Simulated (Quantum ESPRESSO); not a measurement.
# CaCo2P2: energy over the lowest, ferro ++ against volume, fitted and tested on a withheld row

System: CaCo2P2, 1 Ca, 2 Co and 2 P in the cell, space group I4/mmm. From the study “CaCo2P2: magnetism against volume”.

Method: PBE; plane waves with GBRV 1.5 PBE potentials (Quantum ESPRESSO 7.5). Settings shared by all rows: cutoff 544.23 eV, 10×10×10 k-mesh, fermi-dirac occupations, smearing width 0.05 eV.

Results; the value marked ? is withheld:

```tsv
volume (factor)	energy over the lowest, ferro ++ (meV an atom)
0.92	63.92
0.96	19.29
1	0.00
1.04	?
1.08	18.39
```

**Question.** Choose a law, fit it, and give the withheld energy over the lowest, ferro ++ (volume = 1.04 factor).

**Law.** Energy against volume follows the Birch–Murnaghan form, which is a polynomial in the Eulerian strain: second order (which fixes B′ at 4), a parabola in t = (V/1)^(−2/3) − 1. In symbols, E = c0 + c1 t + c2 t², with energy over the lowest, ferro ++ in meV an atom.

**Fit.** Least squares on 4 rows gives c0 = -0.11138, c1 = 324.81 and c2 = 13899.5.

```tsv
volume (factor)	t	computed	fit	computed − fit
0.92	0.057162	63.92	63.872	0.048
0.96	0.027588	19.29	19.429	-0.139
1	0	0.00	-0.111	0.111
1.08	-0.050013	18.39	18.411	-0.021
```

The slope vanishes at t = -0.01168, so the minimum lies at V = 1 × (1 + t)^(−3/2) = 1.018. That is the minimum of this magnetic state alone.

Shape and fractional positions are held, so this modulus can lie above that of a cell free to relax.

**Prediction.** At volume = 1.04 factor, t = -0.025808, so the law predicts 0.764 meV an atom. The computed value is 1.06 meV an atom, 0.296 above the prediction. The row lies between fitted rows, so this is an interpolation.

So the prediction fails: the law follows the fitted rows but not this one.

Measured cost of this study's runs, whether or not they are used above (Quantum ESPRESSO's pw.x, SCF, CaCo2P2, 5 atoms, k-mesh 10×10×10, cutoff 544.2 eV), all on 4 MPI ranks of Intel Xeon at 2.50GHz (Skylake/Cascade Lake), shared host:

| level | runs | wall time |
| --- | --- | --- |
| PBE, spin-polarised | 10 | 7.6 to 15 min each |
| PBE | 5 | 4 to 5.5 min each |

[Logs and program files are shortened in this print: banners, set-up blocks, solver, clock and traceback lines can be left out without a mark of their own.]

[Logs are printed without paths, hosts, clocks, repeated set-up lines and the standing remarks that a program may print on its own settings, such as how far it seeks lower states.]

[Hosts, paths, dates, database ids (printed as entryN), source tags and the programs' standing remarks are cut or masked in the printed files.]

[Where a cell is said to come from a database of computed structures, the database is the Materials Project.]
